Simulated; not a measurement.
## YB4Mo (Pbam) (144 atoms) in motion

Aim: follow YB4Mo (Pbam) (144 atoms) for a short time with forces from DFT, then look at structure and electrons in the last frame.

Program: an electronic-structure code. Level of theory: Kohn-Sham DFT, LDA, PAW (set soft_2), plane waves. Results are calculated unless marked as measured.

**1. Starting point**

The cell holds 144 atoms: 24 Y, 96 B and 24 Mo. Cell: a = 12.032 Å, b = 11.650 Å, c = 10.794 Å, α = 90.0°, β = 90.0°, γ = 90.0°. It derives from YB4Mo (Pbam), repeated 2×1×3. YB4Mo, space group Pbam, structure from the Crystallography Open Database, 2 x 1 x 3 conventional cells; positions as listed.

Before any run, some limits are plain. Only the Γ point is sampled, in a cell whose shortest periodic width is 11 Å.

**2. Single point at the start**

A single point comes first, to see the forces before anything moves.

input.yaml

```yaml
crystal:
  lattice:
    - [12.032, 0.0, 0.0]
    - [0.0, 11.65, 0.0]
    - [0.0, 0.0, 10.794]
  atoms:
    - { symbol: "Y", position: [0.0645, 0.15, 0.0] }
    - { symbol: "Y", position: [0.4355, 0.85, 0.0] }
    - { symbol: "Y", position: [0.1855, 0.65, 0.0] }
    - { symbol: "Y", position: [0.3145, 0.35, 0.0] }
    - { symbol: B, position: [0.17, 0.465, 0.16667] }
    - { symbol: B, position: [0.33, 0.535, 0.16667] }
    - { symbol: B, position: [0.08, 0.965, 0.16667] }
    - { symbol: B, position: [0.42, 0.035, 0.16667] }
    - { symbol: B, position: [0.14, 0.315, 0.16667] }
    - { symbol: B, position: [0.36, 0.685, 0.16667] }
    - { symbol: B, position: [0.11, 0.815, 0.16667] }
    - { symbol: B, position: [0.39, 0.185, 0.16667] }
    - { symbol: B, position: [0.2425, 0.18, 0.16667] }
    - { symbol: B, position: [0.2575, 0.82, 0.16667] }
    - { symbol: B, position: [0.0075, 0.68, 0.16667] }
    - { symbol: B, position: [0.4925, 0.32, 0.16667] }
    - { symbol: B, position: [0.1925, 0.05, 0.16667] }
    - { symbol: B, position: [0.3075, 0.95, 0.16667] }
    - { symbol: B, position: [0.0575, 0.55, 0.16667] }
    - { symbol: B, position: [0.4425, 0.45, 0.16667] }
    - { symbol: Mo, position: [0.0655, 0.416, 0.0] }
    - { symbol: Mo, position: [0.4345, 0.584, 0.0] }
    - { symbol: Mo, position: [0.1845, 0.916, 0.0] }
    - { symbol: Mo, position: [0.3155, 0.084, 0.0] }
    - { symbol: "Y", position: [0.0645, 0.15, 0.33333] }
    - { symbol: "Y", position: [0.4355, 0.85, 0.33333] }
    - { symbol: "Y", position: [0.1855, 0.65, 0.33333] }
    - { symbol: "Y", position: [0.3145, 0.35, 0.33333] }
    - { symbol: B, position: [0.17, 0.465, 0.5] }
    - { symbol: B, position: [0.33, 0.535, 0.5] }
    - { symbol: B, position: [0.08, 0.965, 0.5] }
    - { symbol: B, position: [0.42, 0.035, 0.5] }
    [... 106 atom lines left out ...]
    - { symbol: B, position: [0.5575, 0.55, 0.83333] }
    - { symbol: B, position: [0.9425, 0.45, 0.83333] }
    - { symbol: Mo, position: [0.5655, 0.416, 0.66667] }
    - { symbol: Mo, position: [0.9345, 0.584, 0.66667] }
    - { symbol: Mo, position: [0.6845, 0.916, 0.66667] }
    - { symbol: Mo, position: [0.8155, 0.084, 0.66667] }
kpoints:
  mp_grid: { grid: [1, 1, 1] }
hamiltonian:
  xc: lda
scf:
  occupations: { method: fermi_dirac, width: 0.025 }
output:
  forces: true
```

Launch:

```
dft run input.yaml --threads 4 --pin off --max-ram 8192MiB --backend cpu --events-out ev --progress --plain --runs-dir out
```

Numbers of over 12 decimals in the logs are rounded to 6 here.

The program printed:

```text
Warning: the atoms were moved onto the symmetric positions of the space group found under crystal.symmetry.tolerance 1.0e-5 (fractional; no operation is sought that the atoms, as they stand in a round, miss by more than twice it, and no atom is moved by as much as it), and the run uses the moved positions. [...]
Engine: dft, aarch64-unknown-linux-gnu
Pseudopotentials: kind: paw
Pseudopotential: Y, paw, valence charge 11, recommended cutoff 420 eV (normal), Y.paw
Pseudopotential: B, paw, valence charge 3, recommended cutoff 420 eV (normal), B.paw
Pseudopotential: Mo, paw, valence charge 14, recommended cutoff 420 eV (normal), Mo.paw
Functional definition: SPW92
  exchange = slater_x
  correlation = pw_c
Crystal: 144 atoms, lattice volume = 1513.025 Å³
Basis set: ecut = 420 eV, 29511 PW (Γ)
Bands: 588, of which v1, the nominal top of the filled ones, is band 444 counted from 1 (443 counted from 0)
Symmetry: 48 space group operations
Space group: Pbam (ITA 55), of the structure as read, at distance tolerance 1.1e-4 Å
k-points: 1
Non-local potential: Y, projectors of the file, l = 0: 3, l = 1: 2, l = 2: 2, l = 3: 1
Non-local potential: B, projectors of the file, l = 0: 2, l = 1: 2, l = 2: 1
Non-local potential: Mo, projectors of the file, l = 0: 3, l = 1: 2, l = 2: 2, l = 3: 1
PAW form: soft (Blöchl's): semilocal exchange-correlation on the pseudo side does not see the compensation charge
PAW frozen core: Y, regenerated for the run's functional, and the local potential with it (the file was generated under x = pbe(κ = 0.804, μ = 0.219515), c = pbe(β = 0.066725))
PAW frozen core: B, regenerated for the run's functional, and the local potential with it (the file was generated under x = pbe(κ = 0.804, μ = 0.219515), c = pbe(β = 0.066725))
PAW frozen core: Mo, regenerated for the run's functional, and the local potential with it (the file was generated under x = pbe(κ = 0.804, μ = 0.219515), c = pbe(β = 0.066725))
PAW one-centre angular grid: Y, 590 points (default); XC on 64 Gauss nodes
PAW one-centre angular grid: B, 110 points (default); XC on 64 Gauss nodes
PAW one-centre angular grid: Mo, 590 points (default); XC on 64 Gauss nodes
Initial density: superposition of atomic densities (neutral atoms: chi_scale 0, normalization atom), corrected by the library's trained network
Initial wavefunctions: pseudopotential atomic-orbital guess
Functional: x = slater, c = lda
SCF iter   1: F=—  HF=-220583.219092 eV  |F-HF|=—  |Δ(HF+E_count)|=         —  Δρ=8.02e-3  dr2=7.27e-1  ethr=1.77e-3  ⟨swp⟩=6.0  Hψ=2092  notcnv=0  defer=114
preconditioner: auto → Resta (q_TF=auto, 2.496 Å⁻¹)  ε∞=5.3  [insulator: Δε(μ)=0.195 eV  Ē_g=11.767 eV  σ=0.025 eV  W_gap=0.96  n_scr=404 (ndim 8)  ℏωp=24.3 eV  f_vac=0.000  D(μ)=7.19/eV (n_scr^D=18)  ε∞_Penn≈5.3]
SCF iter   2: F=—  HF=-220583.070411 eV  |F-HF|=—  |Δ(HF+E_count)|=   1.49e-1  Δρ=4.26e-3  dr2=1.84e-1  ethr=8.19e-5  ⟨swp⟩=2.0  Hψ=702  notcnv=0  defer=117
SCF iter   3: F=—  HF=-220583.017192 eV  |F-HF|=—  |Δ(HF+E_count)|=   5.32e-2  Δρ=4.58e-4  dr2=3.27e-3  ethr=2.07e-5  ⟨swp⟩=2.0  Hψ=728  notcnv=0  defer=43
automatic band count: iteration 3 solves 514 bands in place of 588: the levels show a gap, and the empty bands left out lie too high to hold charge; the band table lists the bands solved (type scf.n_extra_bands for more)
SCF iter   4: F=—  HF=-220583.016537 eV  |F-HF|=—  |Δ(HF+E_count)|=   6.55e-4  Δρ=7.35e-5  dr2=6.05e-5  ethr=3.68e-7  ⟨swp⟩=2.0  Hψ=726  notcnv=0  defer=43
SCF iter   5: F=—  HF=-220583.017270 eV  |F-HF|=—  |Δ(HF+E_count)|=   7.33e-4  Δρ=1.35e-5  dr2=2.91e-6  ethr=6.81e-9  ⟨swp⟩=2.0  Hψ=797  notcnv=0  defer=43
SCF iter   6: F=-220583.017269 eV  HF=-220583.017269 eV  |F-HF|=1.66e-8  |Δ(HF+E_count)|=   3.36e-7  Δρ=2.72e-6  dr2=9.12e-8  ethr=1.13e-11  ⟨swp⟩=3.0  Hψ=1891  notcnv=0
SCF 1 converged in 6 iterations: F = -220583.017269 eV  dr2 = 9.12e-8
  greatest PAW one-centre occupation: 0.999 electrons in one spin orbital (limit 2), on the Mo atom at site 143 (counted from 0), in its partial waves of l = 0
SCF converged after 6 iterations
Free energy (F): -220583.017269 eV
Harris-Foulkes:  -220583.017269 eV  (|F-HF|=1.66e-8)
Internal energy: -220582.994849 eV  (E = F + TS)
E sigma→0 (E₀):  -220583.006059 eV
Entropy (-TS):   -0.022421 eV (-0.156 meV/atom)
Fermi energy:    14.462187 eV
--- Per-component energies (eV) ---
  E_band       = -2654.788525
  E_kinetic    = 22858.854211
  E_local      = -41599.367525  (includes V_loc(G=0)·N_el)
  E_nonlocal   = 5973.975765
  E_hartree    = 14694.934134
  E_xc         = -11695.401385
  E_vxc        = -14071.849792  (∫ρ·V_xc dr)
  E_paw        = -146506.794253  (= ΣΔE_a)
  E_vpaw       = -5206.249235  (= ΣTr[D̂ρ^β])
  E_aug_tail   = 0.000550  (compensation charges beyond the density's cutoff)
  E_ewald      = -64332.854086
  E_core_change = 23.657740  (= ΣΔE_core)
  E_smearing   = -0.022421  (= −TS)
  E_closure    = 0.000000  (closes the sum)
  Σ components = -220583.017269   (vs F -220583.017269, Δ=0.00e0)
--- Forces (eV/Å), atoms counted from 1 ---
  atom   1  Y     -0.34790105     0.06671369     0.00000000
  atom   2  Y      0.34790105    -0.06671369    -0.00000000
  atom   3  Y      0.34790105     0.06671369    -0.00000000
  atom   4  Y     -0.34790105    -0.06671369     0.00000000
  atom   5  B      2.65881738     0.17553099    -0.00000000
  atom   6  B     -2.65881738    -0.17553099     0.00000000
  atom   7  B     -2.65881738     0.17553099     0.00000000
  atom   8  B      2.65881738    -0.17553099    -0.00000000
  atom   9  B      0.50114008    -0.25060204     0.00000000
  atom  10  B     -0.50114008     0.25060204    -0.00000000
  atom  11  B     -0.50114008    -0.25060204    -0.00000000
  atom  12  B      0.50114008     0.25060204    -0.00000000
  atom  13  B     -0.76383449     3.40251203     0.00000000
  atom  14  B      0.76383449    -3.40251203    -0.00000000
[...]
atom 143  Mo     0.37672524     0.67735664    -0.00000000
  atom 144  Mo    -0.37672524    -0.67735664    -0.00000000
  max |Σ_I F_I| component: 1.59e-14 eV/Å
```

Run time: 20 s. Hardware: 4 threads of Arm Neoverse V1, shared host; peak memory 2.3 GiB; 76 s of CPU time.

The column dr2 measures how far the density is from self-consistency, as an energy; F and HF (Harris–Foulkes) agree once it is small.

The program notes that positions were snapped to a detected symmetry.

Read from the output:

- free energy: -220583.0173 eV
- free energy per atom: -1531.8265 eV/atom
- SCF cycles: 6
- r.m.s. force component: 1.121 eV/Å
- longest force: 3.487 eV/Å
- Fermi energy: 14.46 eV

The r.m.s. force component of 1.1 eV/Å sets the starting point.

Length of the force by element:

```csv
element,coordination,atoms,mean length of the force (eV/Å),spread,least,most
B,all,96,2.06,1.11,0.560,3.49
Mo,all,24,0.775,0,0.775,0.775
Y,all,24,0.354,0,0.354,0.354
```

**3. Dynamics started at 300 K**

Without a thermostat the total energy must stay constant, which tests forces and time step. The time step is 1.0 fs.

Edit input.yaml of step 2 so:

```diff
@@ -15 +15,8 @@
   forces: true
+md:
+  timestep: 1.0
+  n_steps: 134
+  ensemble: nve
+  temperature: 300
+  initial_velocities: maxwell_boltzmann
+  seed: 5501
```

The program printed:

```text
Warning: md: disabling space-group detection — thermal motion breaks the input geometry's symmetry, so no spatial operation reduces the k-mesh or symmetrises the density; time reversal is kept, so that k and −k are solved as one point where they differ and the mesh holds both, and exact exchange and, on two spinor components, a DFT+U term hold to it where the run has them: [...]
[...]
Crystal: 144 atoms, lattice volume = 1513.025 Å³
Basis set: ecut = 420 eV, 29511 PW (Γ)
Bands: 588, of which v1, the nominal top of the filled ones, is band 444 counted from 1 (443 counted from 0)
Symmetry: 1 space group operations
k-points: 1
[...]
SCF iter   1: F=—  HF=-220583.219219 eV  |F-HF|=—  |Δ(HF+E_count)|=         —  Δρ=8.02e-3  dr2=7.27e-1  ethr=1.77e-3  ⟨swp⟩=6.0  Hψ=2092  notcnv=0  defer=114
[...]
SCF iter   6: F=-220583.017268 eV  HF=-220583.017268 eV  |F-HF|=2.22e-8  |Δ(HF+E_count)|=   3.37e-7  Δρ=2.73e-6  dr2=9.72e-8  ethr=1.13e-11  ⟨swp⟩=3.0  Hψ=1761  notcnv=0
SCF 1 converged in 6 iterations: F = -220583.017268 eV  dr2 = 9.72e-8
[...]
md step     0: t =     0.00 fs  T =   300.0 K  F+E_penalty+E_count = -220583.01726826 eV  E_kin = 5.545254 eV  conserved = -220577.47201430 eV  (6 SCF iters)
[...]
md step     1: t =     1.00 fs  T =   301.1 K  F+E_penalty+E_count = -220583.03684880 eV  E_kin = 5.564840 eV  conserved = -220577.47200908 eV  (6 SCF iters)
[...]
md step     2: t =     2.00 fs  T =   321.3 K  F+E_penalty+E_count = -220583.41306175 eV  E_kin = 5.939321 eV  conserved = -220577.47374055 eV  (6 SCF iters)
md step     3: t =     3.00 fs  T =   359.3 K  F+E_penalty+E_count = -220584.11783890 eV  E_kin = 6.640763 eV  conserved = -220577.47707554 eV  (6 SCF iters)
md step     4: t =     4.00 fs  T =   412.0 K  F+E_penalty+E_count = -220585.09752551 eV  E_kin = 7.615880 eV  conserved = -220577.48164512 eV  (6 SCF iters)
md step     5: t =     5.00 fs  T =   475.6 K  F+E_penalty+E_count = -220586.27856199 eV  E_kin = 8.791668 eV  conserved = -220577.48689399 eV  (4 SCF iters)
md step     6: t =     6.00 fs  T =   545.5 K  F+E_penalty+E_count = -220587.57576450 eV  E_kin = 10.083410 eV  conserved = -220577.49235416 eV  (4 SCF iters)
md step     7: t =     7.00 fs  T =   616.8 K  F+E_penalty+E_count = -220588.89971049 eV  E_kin = 11.401754 eV  conserved = -220577.49795631 eV  (5 SCF iters)
md step     8: t =     8.00 fs  T =   684.7 K  F+E_penalty+E_count = -220590.15942685 eV  E_kin = 12.655497 eV  conserved = -220577.50392990 eV  (5 SCF iters)
md step     9: t =     9.00 fs  T =   743.9 K  F+E_penalty+E_count = -220591.26117975 eV  E_kin = 13.750787 eV  conserved = -220577.51039241 eV  (6 SCF iters)
md step    10: t =    10.00 fs  T =   789.4 K  F+E_penalty+E_count = -220592.10833893 eV  E_kin = 14.591464 eV  conserved = -220577.51687477 eV  (6 SCF iters)
md step    11: t =    11.00 fs  T =   816.1 K  F+E_penalty+E_count = -220592.60811191 eV  E_kin = 15.085818 eV  conserved = -220577.52229344 eV  (5 SCF iters)
md step    12: t =    12.00 fs  T =   820.2 K  F+E_penalty+E_count = -220592.68557702 eV  E_kin = 15.159921 eV  conserved = -220577.52565649 eV  (4 SCF iters)
md step    13: t =    13.00 fs  T =   799.1 K  F+E_penalty+E_count = -220592.29762526 eV  E_kin = 14.771110 eV  conserved = -220577.52651492 eV  (4 SCF iters)
md step    14: t =    14.00 fs  T =   752.9 K  F+E_penalty+E_count = -220591.44132170 eV  E_kin = 13.916712 eV  conserved = -220577.52460943 eV  (4 SCF iters)
md step    15: t =    15.00 fs  T =   683.8 K  F+E_penalty+E_count = -220590.15881526 eV  E_kin = 12.639139 eV  conserved = -220577.51967598 eV  (4 SCF iters)
md step    16: t =    16.00 fs  T =   596.7 K  F+E_penalty+E_count = -220588.54075928 eV  E_kin = 11.029075 eV  conserved = -220577.51168475 eV  (3 SCF iters)
md step    17: t =    17.00 fs  T =   499.0 K  F+E_penalty+E_count = -220586.72559718 eV  E_kin = 9.224509 eV  conserved = -220577.50108835 eV  (3 SCF iters)
md step    18: t =    18.00 fs  T =   400.5 K  F+E_penalty+E_count = -220584.89124500 eV  E_kin = 7.402267 eV  conserved = -220577.48897795 eV  (3 SCF iters)
md step    19: t =    19.00 fs  T =   311.6 K  F+E_penalty+E_count = -220583.23704501 eV  E_kin = 5.759996 eV  conserved = -220577.47704902 eV  (3 SCF iters)
md step    20: t =    20.00 fs  T =   242.9 K  F+E_penalty+E_count = -220581.95647699 eV  E_kin = 4.489111 eV  conserved = -220577.46736568 eV  (6 SCF iters)
md step    21: t =    21.00 fs  T =   202.5 K  F+E_penalty+E_count = -220581.20494288 eV  E_kin = 3.743109 eV  conserved = -220577.46183423 eV  (3 SCF iters)
md step    22: t =    22.00 fs  T =   195.3 K  F+E_penalty+E_count = -220581.07066120 eV  E_kin = 3.609101 eV  conserved = -220577.46156003 eV  (3 SCF iters)
md step    23: t =    23.00 fs  T =   221.3 K  F+E_penalty+E_count = -220581.55785130 eV  E_kin = 4.091392 eV  conserved = -220577.46645970 eV  (3 SCF iters)
[...]
md step   127: t =   127.00 fs  T =   344.1 K  F+E_penalty+E_count = -220583.84276895 eV  E_kin = 6.361274 eV  conserved = -220577.48149488 eV  (4 SCF iters)
md step   128: t =   128.00 fs  T =   339.4 K  F+E_penalty+E_count = -220583.75415099 eV  E_kin = 6.274051 eV  conserved = -220577.48010043 eV  (3 SCF iters)
md step   129: t =   129.00 fs  T =   348.5 K  F+E_penalty+E_count = -220583.92227635 eV  E_kin = 6.441807 eV  conserved = -220577.48046889 eV  (4 SCF iters)
md step   130: t =   130.00 fs  T =   371.2 K  F+E_penalty+E_count = -220584.34331726 eV  E_kin = 6.860682 eV  conserved = -220577.48263509 eV  (7 SCF iters)
md step   131: t =   131.00 fs  T =   405.7 K  F+E_penalty+E_count = -220584.98517861 eV  E_kin = 7.498820 eV  conserved = -220577.48635826 eV  (4 SCF iters)
md step   132: t =   132.00 fs  T =   449.0 K  F+E_penalty+E_count = -220585.79129099 eV  E_kin = 8.300109 eV  conserved = -220577.49118166 eV  (4 SCF iters)
md step   133: t =   133.00 fs  T =   497.3 K  F+E_penalty+E_count = -220586.68785189 eV  E_kin = 9.191342 eV  conserved = -220577.49650981 eV  (3 SCF iters)
[...]
md step   134: t =   134.00 fs  T =   546.0 K  F+E_penalty+E_count = -220587.59330865 eV  E_kin = 10.091641 eV  conserved = -220577.50166750 eV  (6 SCF iters)
SCF converged after 6 iterations
Free energy (F): -220587.593309 eV
[...]
Internal energy: -220587.534992 eV  (E = F + TS)
E sigma→0 (E₀):  -220587.564150 eV
Entropy (-TS):   -0.058317 eV (-0.405 meV/atom)
Fermi energy:    14.511948 eV
[...]
--- Forces (eV/Å), atoms counted from 1 ---
  atom   1  Y     -0.16536053    -0.90140439    -0.05926039
  atom   2  Y     -0.08001887     0.53006573     0.48565509
  atom   3  Y      0.20700419    -0.45086582    -0.55475083
  atom   4  Y      0.79815763     0.37099693    -0.70487997
  atom   5  B      1.56959147     1.52765129    -0.08114381
  atom   6  B     -1.61360417    -1.46344604    -0.06175466
  atom   7  B     -0.94706069     0.87006709    -0.15351249
  atom   8  B      0.62012367    -1.05462548     0.02720974
  atom   9  B      0.37978082    -1.61043241    -0.81256304
  atom  10  B      0.18557222     1.41582630     0.54344504
  atom  11  B     -0.28789610    -1.45334563    -0.18370006
  atom  12  B      0.65232145     1.16092218    -0.15207421
  atom  13  B     -0.31598183     0.98691432     0.31472926
  atom  14  B      0.04166233    -1.51775618    -0.43004073
[...]
atom 143  Mo    -0.51090633     0.93157058    -1.59233318
  atom 144  Mo     0.06460937    -1.04235084    -0.47352130
  max |Σ_I F_I| component: 9.90e-6 eV/Å
--- MD trajectory: 134 steps, t = 0.0 → 134.0 fs ---
  final state: T = 546.0 K   F+E_penalty+E_count = -220587.59330865 eV   E_kin = 10.091641 eV
  conserved energy: peak-to-peak 6.576e-2 eV (4.566e-4 eV/atom) over 134.0 fs
```

It took 33 min on 4 threads; peak memory 2.5 GiB.

The program notes that it switched symmetry off.

Rows from the run:

```csv
time (fs),T (K),potential (meV/atom),conserved (meV/atom)
0.0,300,0.0,0.00
9.0,744,-57.2,-0.27
18.0,400,-13.0,-0.12
27.0,533,-30.1,-0.24
36.0,628,-42.3,-0.22
45.0,221,10.2,0.00
54.0,758,-59.2,-0.36
63.0,352,-6.7,0.00
71.0,594,-38.0,-0.26
80.0,552,-32.5,-0.16
89.0,473,-22.3,-0.10
98.0,669,-47.7,-0.28
107.0,396,-12.3,-0.06
116.0,615,-40.7,-0.23
125.0,389,-11.5,-0.11
134.0,546,-31.8,-0.21
```

Mean square displacement from the first frame to the last: Y 0.0088 Å², B 0.011 Å², Mo 0.0026 Å².

Table of mean square displacement by time lag:

```csv
time lag (fs),B (Å²),Mo (Å²),Y (Å²)
1.0,1.6e-4,5.1e-6,5.2e-6
3.0,0.00140,4.6e-5,4.6e-5
6.0,0.00539,1.8e-4,1.8e-4
9.0,0.0113,4.0e-4,4.1e-4
12.0,0.0182,6.9e-4,7.2e-4
14.0,0.0226,9.2e-4,9.7e-4
17.0,0.0283,0.00131,0.00140
20.0,0.0320,0.00176,0.00191
23.0,0.0331,0.00225,0.00248
25.0,0.0324,0.00260,0.00288
28.0,0.0296,0.00314,0.00354
31.0,0.0252,0.00370,0.00424
34.0,0.0203,0.00427,0.00497
36.0,0.0170,0.00464,0.00547
39.0,0.0130,0.00520,0.00625
42.0,0.0105,0.00574,0.00703
45.0,0.00990,0.00626,0.00782
47.0,0.0107,0.00659,0.00834
50.0,0.0133,0.00705,0.00911
53.0,0.0173,0.00746,0.00986
56.0,0.0217,0.00781,0.0106
58.0,0.0244,0.00801,0.0110
61.0,0.0274,0.00825,0.0117
64.0,0.0286,0.00842,0.0123
67.0,0.0278,0.00854,0.0128
```

Over the second half of 134 fs the temperature averages 521 K with swings of 92 K r.m.s. The conserved energy stays within 0.46 meV/atom, peak to peak. From first frame to last B has the largest mean square displacement, 0.011 Å² at the end; the farthest move is 0.20 Å. The mean temperature of 521 K lies well off the 300 K of the input: without a thermostat, the energy that the start releases heats the cell. The run spans 0.13 ps, too short for its means to be equilibrium values.

(Continued in part 2 of 2.)

[Logs are printed without paths, hosts, clocks, repeated set-up lines and the standing remarks that a program may print on its own settings, such as how far it seeks lower states.]

[Hosts, paths, dates, database ids (printed as entryN), source tags and the programs' standing remarks are cut or masked in the printed files.]
